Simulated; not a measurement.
# Band gap of TiNCl (layers cut from the bulk crystal) from density functionals to GW, part 2 of 2

Aim: the gap of TiNCl (layers cut from the bulk crystal) at several levels of theory on one structure, with the time that each takes.

Density functionals, hybrids and G0W0, plane waves, PAW. Known limits of the many-body steps: not at the basis limit; coarse mesh for a sheet.

So far. Step 4 (r2SCAN on the 8×6×1 mesh): The gap stands +0.34 eV against PBEsol. Step 5 (HSE06 on the 4×4×1 mesh): The gap stands +1.08 eV against PBEsol.

**6. PBE0 on the 4×4×1 mesh**

PBE0 differs from HSE06 by long-range exchange, so the pair shows what that tail is worth.

This step: DFT, PBE0, plane waves, PAW; PAW set soft_1.

input.yaml reads:

```yaml
crystal:
  lattice:
    - [3.2132973075, 0.0, 0.0]
    - [0.0, 3.9022373204, 0.0]
    - [0.0, 0.0, 33.5]
  atoms:
    - { symbol: Cl, position: [0.0, 0.0, 0.4228414415] }
    - { symbol: Ti, position: [0.5, 0.0, 0.477159103] }
    - { symbol: "N", position: [0.5, 0.5, 0.4883901801] }
    - { symbol: "N", position: [0.0, 0.0, 0.5116098199] }
    - { symbol: Ti, position: [0.0, 0.5, 0.522840897] }
    - { symbol: Cl, position: [0.5, 0.5, 0.5771585585] }
  periodic: [true, true, false]
kpoints:
  mp_grid: { grid: [4, 4, 1] }
  band_path:
    path: [[0.0, 0.0, 0.0], [0.5, 0.0, 0.0], [0.5, 0.5, 0.0], [0.0, 0.5, 0.0]]
    npoints: 1
hamiltonian:
  xc: pbe0
  pseudopotentials: { kind: paw, paw: { folder: soft_1 } }
scf:
  occupations: { method: fixed }
  n_extra_bands: 6
output:
  eigenvalues: true
```

Started as:

```sh
$ dft run input.yaml --threads 4 --pin off --max-ram 17510MiB --backend cpu --events-out ev --progress --plain --runs-dir out
```

Numbers of over 12 decimals in the logs are rounded to 6 here.

The program printed:

```text
[...]
Crystal: 6 atoms, lattice volume = 420.058 Å³
Basis set: ecut = 420 eV, 8329 PW (Γ)
Bands: 30, of which v1, the nominal top of the filled ones, is band 24 counted from 1 (23 counted from 0)
Symmetry: 8 space group operations
[...]
k-points: 9 of 16
[...]
SCF iter   9: F=-7935.562588 eV  HF=-7935.562603 eV  |F-HF|=1.58e-5  |Δ(HF+E_count)|=   2.19e-4  Δρ=5.82e-5  dr2=1.89e-5  ethr=3.12e-8  ⟨swp⟩=4.6  Hψ=1702  notcnv=0
[...]
k-point 0: bands = [... 20 lower, -9.9659, -9.5140, -8.4706, -7.4320, -5.1322, -3.7934, -3.3595, -3.2472, ... 2 higher]
  k-point 1: bands = [... 20 lower, -9.6265, -9.4726, -9.2501, -9.0086, -4.0666, -3.8035, -3.7254, -3.3180, ... 2 higher]
  k-point 2: bands = [... 20 lower, -9.6663, -9.6663, -9.3451, -9.3451, -4.1005, -4.1005, -3.1343, -3.1343, ... 2 higher]
  k-point 8: bands = [... 20 lower, -10.2388, -10.2388, -9.9752, -9.9752, -3.4157, -3.4157, -3.2761, -3.2761, ... 2 higher]
  the weakly bound empty levels are not read free of the cell's end (exact_exchange)
[key lines of the parts left out:]
Free energy (F): -7937.070156 eV
Fermi energy:    -7.432016 eV
```

Wall time 2.6 min (4 threads of Arm Neoverse N1, shared host); peak memory 6.7 GiB.

This step gave:

* gap: 2.300 eV
* valence top at: Γ
* conduction bottom at: Γ
* least direct gap: 2.300 eV
* ionisation potential (top face): 7.432 eV
* electron affinity (top face): 5.132 eV

The gap stands +1.77 eV against PBEsol.

**7. G0W0@PBEsol, 6×4×1 mesh, 499 empty bands, screening to 65 eV, PAW set soft_1 files**

G0W0 replaces the xc potential by the self-energy, built once from these orbitals. Only a window of levels is corrected, while the sums run over the empty bands that the input names. This step takes PAW set soft_1 files.

This step: G0W0 on PBEsol, plane waves, PAW; PAW set soft_1.

input.yaml: that of step 6 with these lines changed.

```diff
@@ -14,13 +14,14 @@
 kpoints:
-  mp_grid: { grid: [4, 4, 1] }
-  band_path:
-    path: [[0.0, 0.0, 0.0], [0.5, 0.0, 0.0], [0.5, 0.5, 0.0], [0.0, 0.5, 0.0]]
-    npoints: 1
+  mp_grid: { grid: [6, 4, 1] }
 hamiltonian:
-  xc: pbe0
-  pseudopotentials: { kind: paw, paw: { folder: soft_1 } }
+  xc: pbesol
+  pseudopotentials: { kind: paw, paw: { folder: soft_1 }, xc_functional: pbe }
 scf:
   occupations: { method: fixed }
-  n_extra_bands: 6
-output:
-  eigenvalues: true
+  convergence: { dr2_threshold: 1.0e-10 }
+gw:
+  n_empty_bands: 499
+  ecut_chi: 65.0
+  qp_bands: [v2, c2]
+  qp_kpoints: band_edges
+  screening: { model: contour_deformation }
```

The program printed:

```text
[...]
Crystal: 6 atoms, lattice volume = 420.058 Å³
Basis set: ecut = 420 eV, 8329 PW (Γ)
Bands: 30, of which v1, the nominal top of the filled ones, is band 24 counted from 1 (23 counted from 0)
Symmetry: 8 space group operations
[...]
k-points: 12 of 24
[...]
7    26     -4.7314   -13.2153    -6.1503   -20.9029  0.5917    -3.5369    -3.1941  root ?
    10    23     -7.7071   -20.8657     2.8528   -18.1197  0.6037    -7.6028    -7.6003  root
    10    24     -7.7071   -20.8657     2.8528   -18.1197  0.6037    -7.6028    -7.6003  root
    10    25     -4.7326   -13.4180    -5.9542   -20.9588  0.5929    -3.5221    -3.1461  root ?
    10    26     -4.7326   -13.4180    -5.9542   -20.9588  0.5929    -3.5221    -3.1461  root ?
[key lines of the parts left out:]
SCF converged after 15 iterations
Free energy (F): -7836.178687 eV
Fermi energy:    -6.376511 eV
```

The job ended after 9.7 min (4 threads; peak memory 3.5 GiB; 37 min of CPU time).

This step gave:

```yaml
bands_summed: 523
plane_waves_in_the_screening_matrix: 505
g0w0_gap_on_the_mesh: 1.839 eV
k_of_the_valence_top: 0, 0, 0
k_of_the_conduction_bottom: 0, 0, 0
starting_gap_on_the_mesh: 0.5360 eV
least_direct_g0w0_gap_on_the_computed_points: 1.839 eV
```

The gap on the mesh goes from 0.54 eV to 1.84 eV, a correction of +1.30 eV. The program marks an edge row as in doubt. Between the two edge states, bare exchange in place of the xc potential would open the gap by 9.12 eV, and correlation takes back 7.81 eV.

**8. The ladder**

Times are wall times on 4 threads of Arm Neoverse N1, shared host, good to a factor of about two. G0W0 rows are gaps on the mesh, lowered by the amount that the mesh misses the start's edges, a rough step that assumes the same correction there, and left as they are where G0W0 moved an edge. Each GW time includes its own self-consistent start, and the row with a band path holds that path's cost.

| level | mesh | empty bands, cutoff | gap (eV) | least direct gap (eV) | time |
| --- | --- | --- | --- | --- | --- |
| PBEsol | 6×6×1 | - | 0.53 | 0.53 | 18 s |
| PBEsol+SOC | 8×6×1 | - | 0.53 | 0.53 | 2.7 min |
| r2SCAN | 8×6×1 | - | 0.87 | 0.87 | 29 s |
| HSE06 | 4×4×1 | - | 1.61 | 1.61 | 2.8 min |
| PBE0 | 4×4×1 | - | 2.30 | 2.30 | 2.6 min |
| G0W0@PBEsol | 6×4×1 | 499, 65 eV | 1.84 | - | 9.7 min |

**9. Results**

| Quantity | Value |
| --- | --- |
| PBEsol | 0.53 eV |
| PBEsol+SOC | 0.53 eV |
| r2SCAN | 0.87 eV |
| HSE06 | 1.61 eV |
| PBE0 | 2.30 eV |
| G0W0@PBEsol | 1.84 eV (523 bands) |
| how G0W0 is read | gap on the mesh, lowered by the amount that the mesh misses the start's edges, a rough step that assumes the same correction there |
| known limits | not at the basis limit; coarse mesh for a sheet |

What this shows: The lowest rung within 0.25 eV of G0W0@PBEsol is HSE06 (1.61 eV). Of the functionals, HSE06 lies nearest G0W0@PBEsol (−0.23 eV), at 0.29 times its time. PBE0 lies 0.69 eV above HSE06, from the long-range exchange that HSE06 screens away. Spin-orbit coupling changes the gap by about a hundredth of an eV at most, on unlike meshes. Bands and cutoff are finite, so the gap is not at the basis limit. The miss can reach some tenths of an eV and take either sign; the mesh is an error of its own. The mesh in the plane is coarse for a sheet; gap and any exciton binding can still move on denser ones. The program marks a band-edge row as in doubt, so the gap is less sure than its digits.

[Paths, hosts, dates, memory and timing lines, banners, echoed tables and standing remarks are left out of the program output.]

[Logs are printed without paths, hosts, clocks, repeated set-up lines and the standing remarks that a program may print on its own settings, such as how far it seeks lower states.]

[Runs of the session that timed out or met a known fault of the program may be left out.]

[Cells called generated may have been cut or substituted from an entry of the Crystallography Open Database or the Materials Project.]

[Hosts, paths, dates, database ids (printed as entryN), source tags and the programs' standing remarks are cut or masked in the printed files.]
